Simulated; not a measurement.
## Kohn anomalies in CaTl (Pm-3m)

Aim: see how the phonons of CaTl (Pm-3m) along the first symmetry line respond to the electronic smearing.

Main program and level: unnamed code; DFT PBEsol, scalar-relativistic, plane waves, PAW.

### 1. The starting structure

Symmetry: Pm-3m, No. 221, cubic system. The conventional cell has a = 3.847 Å, b = 3.847 Å, c = 3.847 Å, α = 90.00°, β = 90.00°, γ = 90.00°. Nearest to Ca lie 8 Tl at 3.33 Å. Nearest to Tl lie 8 Ca at 3.33 Å. Farther neighbours are not listed.

### 2. Relaxing cell and atoms

Lattice constant and positions set the bands and the force constants, so the cell is relaxed first.

File input.yaml:

```yaml
crystal:
  lattice:
    - [3.847, 0.0, 0.0]
    - [0.0, 3.847, 0.0]
    - [0.0, 0.0, 3.847]
  atoms:
    - { symbol: Ca, position: [0.0, 0.0, 0.0] }
    - { symbol: Tl, position: [0.5, 0.5, 0.5] }
kpoints:
  mp_grid: { grid: [8, 8, 8] }
hamiltonian:
  xc: pbesol
scf:
  occupations: { method: gaussian, width: 0.1 }
output:
  forces: true
  stress: true
  eigenvalues: true
  write_density: true
  write_potential: true
  elf: true
  volumetric_format: npy
relax:
  adjacent_minimum: "off"
  f_tol: 0.005
  max_steps: 80
  cell: { stress_tol: 0.05 }
```

Launch:

```console
dft run input.yaml --threads 4 --pin off --max-ram 8192MiB --backend cpu --events-out ev --progress --plain --runs-dir out
```

Numbers of over 12 decimals in the logs are rounded to 6 here.

Log:

```text
[the first part of the log is left out]
  E_xc         = -364.618507
  E_vxc        = -312.776294  (∫ρ·V_xc dr)
  E_paw        = -10855.179216  (= ΣΔE_a)
  E_vpaw       = -340.038674  (= ΣTr[D̂ρ^β])
  E_aug_tail   = 0.000028  (compensation charges beyond the density's cutoff)
  E_ewald      = -1829.657895
  E_core_change = 0.157059  (= ΣΔE_core)
  E_smearing   = -0.011063  (= −TS)
  E_closure    = 0.000000  (closes the sum)
  Σ components = -13090.406062   (vs F -13090.406062, Δ=0.00e0)
--- Forces (eV/Å), atoms counted from 1 ---
  atom   1  Ca     0.00000000    -0.00000000     0.00000000
  atom   2  Tl     0.00000000    -0.00000000     0.00000000
  max |Σ_I F_I| component: 1.73e-29 eV/Å
--- Stress (GPa, compression-positive) ---
        0.004807       0.000000      -0.000000
        0.000000       0.004807      -0.000000
       -0.000000      -0.000000       0.004807
  P = ⅓ Tr σ = 0.0048 GPa (0.048 kbar)
--- Band table (eV; the first three rows and the last of 35) ---
  k-point 0: bands = ["-31.8227", "-12.8870", "-12.8870", "-12.8870", "-2.1704", "-2.1704", "-1.9591", "-1.9591", "-1.9591", "0.9044", "10.7134", "10.7134", "12.4715", "12.4715", "12.4715", "13.5273"]
  k-point 1: bands = ["-31.8217", "-12.9041", "-12.8859", "-12.8859", "-2.1665", "-2.1374", "-1.9682", "-1.9682", "-1.9572", "1.0701", "9.9896", "10.7437", "12.0857", "12.0857", "12.1749", "13.5192"]
  k-point 2: bands = ["-31.8192", "-12.9452", "-12.8832", "-12.8832", "-2.1569", "-2.0590", "-1.9901", "-1.9901", "-1.9525", "1.5474", "8.2832", "10.8211", "11.5716", "11.5716", "12.6257", "13.4997"]
  k-point 34: bands = ["-31.8023", "-12.9718", "-12.9718", "-12.9718", "-2.1053", "-2.1053", "-2.1053", "-1.7837", "-1.7837", "5.1486", "7.9711", "7.9711", "7.9711", "13.3154", "13.3154", "13.3154"]
--- Relaxed structure (3 steps of the walk, 3 accepted, 1 SCFs on fresh bases) ---
  F+E_penalty+E_count = -13090.40606151 eV   max|allowed force component| = 8.357e-30 eV/Å   (the final SCF, on the basis selected at the relaxed cell)
  cell:  # Å, volume = 55.9115 Å³
    - [3.823846, 0, 0]
    - [0, 3.823846, 0]
    - [0, 0, 3.823846]
  atoms:
    - { symbol: Ca, position: [0, 0, 0] }
    - { symbol: Tl, position: [0.500000, 0.500000, 0.500000] }
```

The job ended after 2.6 s (4 threads of Arm Neoverse V1, shared host; peak memory 0.29 GiB).

The steps of the relaxation:

```
step  energy less that of the first step (eV)  largest force component (eV/Å)  pressure (GPa)  volume (Å³)
   1                                   0.0000                          0.0000           -0.61        56.93
   2                                  -0.0020                          0.0000           -0.12        56.10
   3                                  -0.0021                          0.0000            0.01        55.91
   4                                  -0.0020                          0.0000            0.00        55.91
```

The log counts 1 steps on a newly chosen plane-wave basis, not all of them marked here; energy and pressure can jump at such steps.

```
conventional cell, symmetrised  before  after  change
                         a (Å)   3.847  3.824  -0.6 %
                         b (Å)   3.847  3.824  -0.6 %
                         c (Å)   3.847  3.824  -0.6 %
              volume (Å³/atom)   28.47  27.96  -1.8 %
```

The relaxed structure:

```
Ca Tl
1.0
     3.82385    0.00000    0.00000
     0.00000    3.82385    0.00000
     0.00000    0.00000    3.82385
Ca Tl
1 1
Direct
  0.00000 0.00000 0.00000
  0.50000 0.50000 0.50000
```

This step gave:

| Quantity | Value |
| --- | --- |
| pressure | 0.004807 GPa |
| volume per atom | 27.96 Å³ |
| metallic on mesh | yes |
| gap on the k-mesh | 0 eV |

Valence density in the ac plane at fractional y = 0.000, with atoms of Ca within 0.2 Å of it. It is the smooth field of the valence electrons, not physical close to the nuclei.

Values in e/Å³, 14 rows by 14 columns, each cell a mean:
```
6.0 4.8 2.3 0.7 0.2 0.1 0.1 0.1 0.1 0.1 0.3 1.0 3.2 5.2
3.7 2.9 1.3 0.4 0.1 0.1 0.1 0.1 0.1 0.1 0.2 0.6 1.8 3.2
1.3 0.9 0.4 0.2 0.1 0.1 0.1 0.1 0.1 0.1 0.1 0.2 0.6 1.0
0.3 0.2 0.1 0.1 0.1 0.1 0.1 0.1 0.1 0.1 0.1 0.1 0.2 0.3
0.1 0.1 0.1 0.1 0.1 0.1 0.1 0.1 0.1 0.1 0.1 0.1 0.1 0.1
0.1 0.1 0.1 0.1 0.1 0.1 0.1 0.1 0.1 0.1 0.1 0.1 0.1 0.1
0.1 0.1 0.1 0.1 0.1 0.1 0.1 0.1 0.1 0.1 0.1 0.1 0.1 0.1
0.1 0.1 0.1 0.1 0.1 0.1 0.1 0.1 0.1 0.1 0.1 0.1 0.1 0.1
0.1 0.1 0.1 0.1 0.1 0.1 0.1 0.1 0.1 0.1 0.1 0.1 0.1 0.1
0.2 0.2 0.1 0.1 0.1 0.1 0.1 0.1 0.1 0.1 0.1 0.1 0.1 0.2
0.8 0.6 0.3 0.1 0.1 0.1 0.1 0.1 0.1 0.1 0.1 0.2 0.4 0.7
2.8 2.1 1.0 0.3 0.1 0.1 0.1 0.1 0.1 0.1 0.1 0.4 1.3 2.3
5.5 4.4 2.1 0.6 0.2 0.1 0.1 0.1 0.1 0.1 0.2 0.9 2.9 4.8
6.7 5.5 2.8 0.8 0.2 0.1 0.1 0.1 0.1 0.1 0.3 1.3 3.7 6.0
```
Columns run along a (3.8 Å), rows up along c (3.8 Å). Atoms in or near the plane, at fractional coordinates: Ca at (0.00, 0.00).

Electrostatic potential energy in the ac plane at fractional y = 0.000, with atoms of Ca within 0.2 Å of it. With pseudopotentials it is smooth inside the atoms' cores, unlike the true potential.

Ten even steps from '0' (-54 eV) to '9' (12 eV), each cell a mean:
```
00368999998620
13578999998742
56789999999876
88899999999988
99999999999999
99999999999999
99999999999999
99999999999999
99999999999999
88999999999988
67889999999876
34689999998753
01478999998630
00368999998510
```
Columns run along a (3.8 Å; values clipped at the 3rd and 97th percentile), rows up along c (3.8 Å). Atoms in or near the plane, at fractional coordinates: Ca at (0.00, 0.00).

ELF in the ac plane at fractional y = 0.000, with atoms of Ca within 0.2 Å of it. It is the smooth field of the valence electrons, not physical close to the nuclei.

Ten even steps from '_' (0.05) to '@' (0.85), each cell a mean:
```
@@@@@@**..____..____::%%@@@@
@@@@%%==____......__..++@@@@
%%##==..__..::::::____..++%%
--::______::----::..____..::
________::--------::..______
____..::------------::::..__
__..::::--------------::....
____..::--------------::..__
______..::----------::..____
....____..::------::______..
##**--____..::::::____..==**
@@@@##--____..::..____==%%@@
@@@@@@**..____..____::##@@@@
%%@@@@##..__________--%%@@@@
```
Columns run along a (3.8 Å), rows up along c (3.8 Å). Atoms in or near the plane, at fractional coordinates: Ca at (0.00, 0.00).

The largest force is now zero by symmetry and the largest stress component 0.0048 GPa, small enough for phonons.

### 3. Phonons along a line: Fermi–Dirac smearing of 0.1 eV

The smearing blurs the Fermi surface that screens the phonons; a Fermi–Dirac width is an electronic temperature.

File input.yaml:

```yaml
crystal:
  lattice:
    - [3.8238457922, 0.0, 0.0]
    - [0.0, 3.8238457922, 0.0]
    - [0.0, 0.0, 3.8238457922]
  atoms:
    - { symbol: Ca, position: [0.0, 0.0, 0.0] }
    - { symbol: Tl, position: [0.5, 0.5, 0.5] }
kpoints:
  mp_grid: { grid: [12, 12, 12] }
hamiltonian:
  xc: pbesol
scf:
  occupations: { method: fermi_dirac, width: 0.1 }
output:
  eigenvalues: true
phonons:
  method: dfpt
  qpoints:
    - [0, 0, 0]
    - [0.0, 0.083333333, 0.0]
    - [0.0, 0.166666667, 0.0]
    - [0.0, 0.25, 0.0]
    - [0.0, 0.333333333, 0.0]
    - [0.0, 0.416666667, 0.0]
    - [0.0, 0.5, 0.0]
```

Log:

```text
The run solves and reports these wavevectors of phonons.qpoints, in the list's order, at another value: [0.0, 0.083333333, 0.0] as [0.0, 0.083333, 0.0], [0.0, 0.166666667, 0.0] as [0.0, 0.166667, 0.0], [0.0, 0.333333333, 0.0] as [0.0, 0.333333, 0.0], [0.0, 0.416666667, 0.0] as [0.0, 0.416667, 0.0].
[...]
Crystal: 2 atoms, lattice volume = 55.911 Å³
Basis set: ecut = 420 eV, 1045 PW (Γ), exchange–correlation on 54×54×54 points (8 copies of the dense FFT grid, shifted against one another)
Bands: 16, of which v1, the nominal top of the filled ones, is band 12 counted from 1 (11 counted from 0)
Symmetry: 48 space group operations
k-points: 84 of 1728
[...]
SCF iter   1: F=—  HF=-13090.430120 eV  |F-HF|=—  |Δ(HF+E_count)|=         —  Δρ=2.92e-3  dr2=5.90e-3  ethr=1.77e-3  ⟨swp⟩=6.3  Hψ=7685  notcnv=0
[...]
SCF iter   9: F=-13090.428313 eV  HF=-13090.428313 eV  |F-HF|=0.00e0  |Δ(HF+E_count)|=  1.46e-11  Δρ=3.95e-8  dr2=1.80e-12  ethr=1.00e-12  ⟨swp⟩=5.0  Hψ=5070  notcnv=0
SCF 1 converged in 9 iterations: F = -13090.428313 eV  dr2 = 1.80e-12
[...]
NSCF: frozen V_eff on 84 k-points
[...]
DFPT response loops at q = (0, 0, 0) (fractional): preconditioner auto → Kerker (q_TF=auto, 2.353 Å⁻¹) (partly filled bands, converged f_vac=0.000); β = 1.00, the filter's whole step (`scf.mixing.beta` (0.50) is not read by the response loops under this deck's `scf.mixing.preconditioner`; to damp them name `kerker` or `kerker_dos`, under which they read `scf.mixing.beta`, and type it under 1.00, their step now; both keys bind the ground state too); Broyden in place of MSR1
[...]
SCF converged after 9 iterations
Free energy (F): -13090.428313 eV
[...]
Internal energy: -13090.390774 eV  (E = F + TS)
E sigma→0 (E₀):  -13090.409544 eV
Entropy (-TS):   -0.037539 eV (-18.769 meV/atom)
Fermi energy:    9.385423 eV
[...]
--- Band table (eV; the first three rows and the last of 84) ---
  k-point 0: bands = [... 8 lower, -1.9634, 0.9033, 10.7148, 10.7148, 12.4705, 12.4705, 12.4705, 13.5281]
  k-point 1: bands = [... 8 lower, -1.9625, 0.9772, 10.4023, 10.7286, 12.2280, 12.2632, 12.2632, 13.5244]
  k-point 2: bands = [... 8 lower, -1.9601, 1.1959, 9.4595, 10.7673, 11.9030, 11.9030, 12.2429, 13.5143]
  k-point 83: bands = [... 8 lower, -1.7882, 5.1466, 7.9705, 7.9705, 7.9705, 13.3158, 13.3158, 13.3158]
--- Phonons (Γ-DFPT): 2 representative perturbations + reference (Σ response iterations 6) ---
  ASR residual: 2.399e-4 → 0.000e0 eV/Å²; symmetrization residual: 4.308e-7 eV/Å²
  ASR residual per site (eV/Å²): 2.40e-4 9.95e-6
  Γ frequencies (cm⁻¹): 0.00 0.00 0.00 133.86 133.86 133.86
  non-analytic LO–TO correction: not included (Born effective charges unavailable; polar crystals: no LO–TO splitting at Γ)
--- Phonons (arbitrary-q DFPT): 7 explicit q-points ---
  q = [0, 0, 0] (of the zone-centre solve; hermiticity 3.90e-7, symmetrization 1.44e-11): -0.00 0.00 0.00 133.86 133.86 133.86
  q = [0, 0.083333, 0] (4 solved perturbations in 1848 linear systems a pass and spin channel, the states on 588 of 1728 k-point pairs; hermiticity 2.50e-6, symmetrization 3.07e-11): 14.98 14.98 18.74 133.57 133.57 136.29
[...]
sum rule: each row above includes the acoustic sum rule's correction from the zone centre's row sums; it moved no ω² by more than (1.28 cm⁻¹)²
```

Run time: 3.8 min. Hardware: 4 threads; peak memory 1.4 GiB; 15 min of CPU time.

Each wavevector solved by linear response. Frequency against |q| along the line:

```
|q| along the line (Å⁻¹)  mode 1 (cm⁻¹)  mode 2 (cm⁻¹)  mode 3 (cm⁻¹)  mode 4 = mode 5 (cm⁻¹)  mode 6 (cm⁻¹)
                   0.000              0              0              0                     134            134
                   0.137           15.0           15.0           18.7                     134            136
                   0.274           28.7           28.7           35.3                     133            142
                   0.411           40.2           40.2           47.8                     132            151
                   0.548           48.9           48.9           54.9                     130            159
                   0.685           54.2           54.2           56.5                     129            168
                   0.822           54.8           55.8           55.8                     129            171
```

### 4. Wavevectors along a line: Fermi–Dirac smearing of 0.25 eV

The smearing blurs the Fermi surface that screens the phonons; a Fermi–Dirac width is an electronic temperature.

Edit input.yaml of step 3 so:

```diff
@@ -13,3 +13,3 @@
 scf:
-  occupations: { method: fermi_dirac, width: 0.1 }
+  occupations: { method: fermi_dirac, width: 0.25 }
 output:
```

Wider smearing eases the sum over k-points of a metal but moves the result away from its zero-temperature value.

Log:

```text
band count auto-derived: 17 (N_el = 23.0; filled up to band 12; 16 by the electrons, moments and atoms)
[...]
Crystal: 2 atoms, lattice volume = 55.911 Å³
Basis set: ecut = 420 eV, 1045 PW (Γ), exchange–correlation on 54×54×54 points (8 copies of the dense FFT grid, shifted against one another)
Bands: 17, of which v1, the nominal top of the filled ones, is band 12 counted from 1 (11 counted from 0)
Symmetry: 48 space group operations
k-points: 84 of 1728
[...]
SCF iter   1: F=—  HF=-13090.519646 eV  |F-HF|=—  |Δ(HF+E_count)|=         —  Δρ=2.81e-3  dr2=4.88e-3  ethr=1.77e-3  ⟨swp⟩=6.2  Hψ=7840  notcnv=0
[...]
SCF iter   9: F=-13090.518439 eV  HF=-13090.518439 eV  |F-HF|=5.46e-12  |Δ(HF+E_count)|=  1.46e-11  Δρ=3.50e-8  dr2=1.41e-12  ethr=1.00e-12  ⟨swp⟩=4.9  Hψ=4801  notcnv=0
SCF 1 converged in 9 iterations: F = -13090.518439 eV  dr2 = 1.41e-12
[...]
SCF converged after 9 iterations
Free energy (F): -13090.518439 eV
[...]
Internal energy: -13090.304933 eV  (E = F + TS)
E sigma→0 (E₀):  -13090.411686 eV
Entropy (-TS):   -0.213507 eV (-106.753 meV/atom)
Fermi energy:    9.375503 eV
[...]
--- Band table (eV; the first three rows and the last of 84) ---
  k-point 0: bands = [... 8 lower, -1.9668, 0.9005, 10.7228, 10.7228, 12.4691, 12.4691, 12.4691, 13.5437, ... 1 higher]
  k-point 1: bands = [... 8 lower, -1.9660, 0.9745, 10.4076, 10.7366, 12.2300, 12.2648, 12.2648, 13.5400, ... 1 higher]
  k-point 2: bands = [... 8 lower, -1.9636, 1.1932, 9.4612, 10.7755, 11.9071, 11.9071, 12.2493, 13.5299, ... 1 higher]
  k-point 83: bands = [... 8 lower, -1.7921, 5.1417, 7.9714, 7.9714, 7.9714, 13.3181, 13.3181, 13.3181, ... 1 higher]
[...]
ASR residual: 1.042e-3 → 0.000e0 eV/Å²; symmetrization residual: 1.981e-6 eV/Å²
  ASR residual per site (eV/Å²): 1.04e-3 2.18e-5
  Γ frequencies (cm⁻¹): 0.00 0.00 0.00 133.14 133.14 133.14
[...]
--- Phonons (arbitrary-q DFPT): 7 explicit q-points ---
[...]
```

Wall time 4.3 min (4 threads); peak memory 1.4 GiB; 17 min of CPU time.

Each wavevector solved by linear response. The frequency by |q| along the line:

```
|q| along the line (Å⁻¹)  mode 1 = mode 2 (cm⁻¹)  mode 3 (cm⁻¹)  mode 4 = mode 5 (cm⁻¹)  mode 6 (cm⁻¹)
                   0.000                       0              0                     133            133
                   0.137                    14.7           18.7                     133            136
                   0.274                    28.2           35.0                     132            142
                   0.411                    39.7           47.2                     130            150
                   0.548                    48.3           54.4                     129            158
                   0.685                    53.8           57.4                     128            165
                   0.822                    55.6           58.0                     127            168
```

Against step 3 (now smearing width 0.25 eV), the free energy moves by -45.1 meV an atom.

### 5. Phonons along a line: Fermi–Dirac smearing of 0.04 eV

Each wavevector is solved by itself, so no interpolation smooths a dip of the branch.

Edit input.yaml of step 4 so:

```diff
@@ -13,3 +13,3 @@
 scf:
-  occupations: { method: fermi_dirac, width: 0.25 }
+  occupations: { method: fermi_dirac, width: 0.04 }
 output:
```

Narrower smearing comes nearer the zero-temperature value but asks more of the mesh.

Log:

```text
[...]
Crystal: 2 atoms, lattice volume = 55.911 Å³
Basis set: ecut = 420 eV, 1045 PW (Γ), exchange–correlation on 54×54×54 points (8 copies of the dense FFT grid, shifted against one another)
Bands: 16, of which v1, the nominal top of the filled ones, is band 12 counted from 1 (11 counted from 0)
Symmetry: 48 space group operations
k-points: 84 of 1728
[...]
SCF iter   1: F=—  HF=-13090.413471 eV  |F-HF|=—  |Δ(HF+E_count)|=         —  Δρ=2.95e-3  dr2=6.10e-3  ethr=1.77e-3  ⟨swp⟩=6.7  Hψ=7892  notcnv=0
[...]
SCF iter   9: F=-13090.411569 eV  HF=-13090.411569 eV  |F-HF|=0.00e0  |Δ(HF+E_count)|=  9.09e-12  Δρ=4.16e-8  dr2=1.38e-12  ethr=1.00e-12  ⟨swp⟩=5.8  Hψ=5549  notcnv=0
SCF 1 converged in 9 iterations: F = -13090.411569 eV  dr2 = 1.38e-12
[...]
SCF converged after 9 iterations
Free energy (F): -13090.411569 eV
[...]
Internal energy: -13090.404950 eV  (E = F + TS)
E sigma→0 (E₀):  -13090.408260 eV
Entropy (-TS):   -0.006620 eV (-3.310 meV/atom)
Fermi energy:    9.396843 eV
[...]
--- Band table (eV; the first three rows and the last of 84) ---
  k-point 0: bands = [... 8 lower, -1.9619, 0.9042, 10.7139, 10.7139, 12.4711, 12.4711, 12.4711, 13.5260]
  k-point 1: bands = [... 8 lower, -1.9611, 0.9781, 10.4019, 10.7277, 12.2281, 12.2633, 12.2633, 13.5223]
  k-point 2: bands = [... 8 lower, -1.9587, 1.1968, 9.4596, 10.7664, 11.9027, 11.9027, 12.2424, 13.5122]
  k-point 83: bands = [... 8 lower, -1.7866, 5.1480, 7.9706, 7.9706, 7.9706, 13.3159, 13.3159, 13.3159]
[...]
ASR residual: 8.380e-5 → 0.000e0 eV/Å²; symmetrization residual: 1.365e-6 eV/Å²
  ASR residual per site (eV/Å²): 8.38e-5 7.13e-6
  Γ frequencies (cm⁻¹): 0.00 0.00 0.00 134.82 134.82 134.82
[...]
--- Phonons (arbitrary-q DFPT): 7 explicit q-points ---
[...]
```

Run time: 3.4 min. Hardware: 4 threads; peak memory 1.4 GiB; 13 min of CPU time.

Each wavevector solved by linear response. Table of frequency by |q| along the line:

```
|q| along the line (Å⁻¹)  mode 1 = mode 2 (cm⁻¹)  mode 3 (cm⁻¹)  mode 4 = mode 5 (cm⁻¹)  mode 6 (cm⁻¹)
                   0.000                       0              0                     135            135
                   0.137                    15.0           19.0                     134            138
                   0.274                    28.8           35.8                     133            143
                   0.411                    40.4           48.4                     132            152
                   0.548                    49.1           55.3                     131            162
                   0.685                    54.7           56.5                     130            173
                   0.822                    55.8           56.2                     129            176
```

Against step 3 (now smearing width 0.04 eV), the free energy moves by +8.4 meV an atom.

(Continued in part 2 of 2.)

[Logs are printed without paths, hosts, clocks, repeated set-up lines and the standing remarks that a program may print on its own settings, such as how far it seeks lower states.]

[Hosts, paths, dates, database ids (printed as entryN), source tags and the programs' standing remarks are cut or masked in the printed files.]
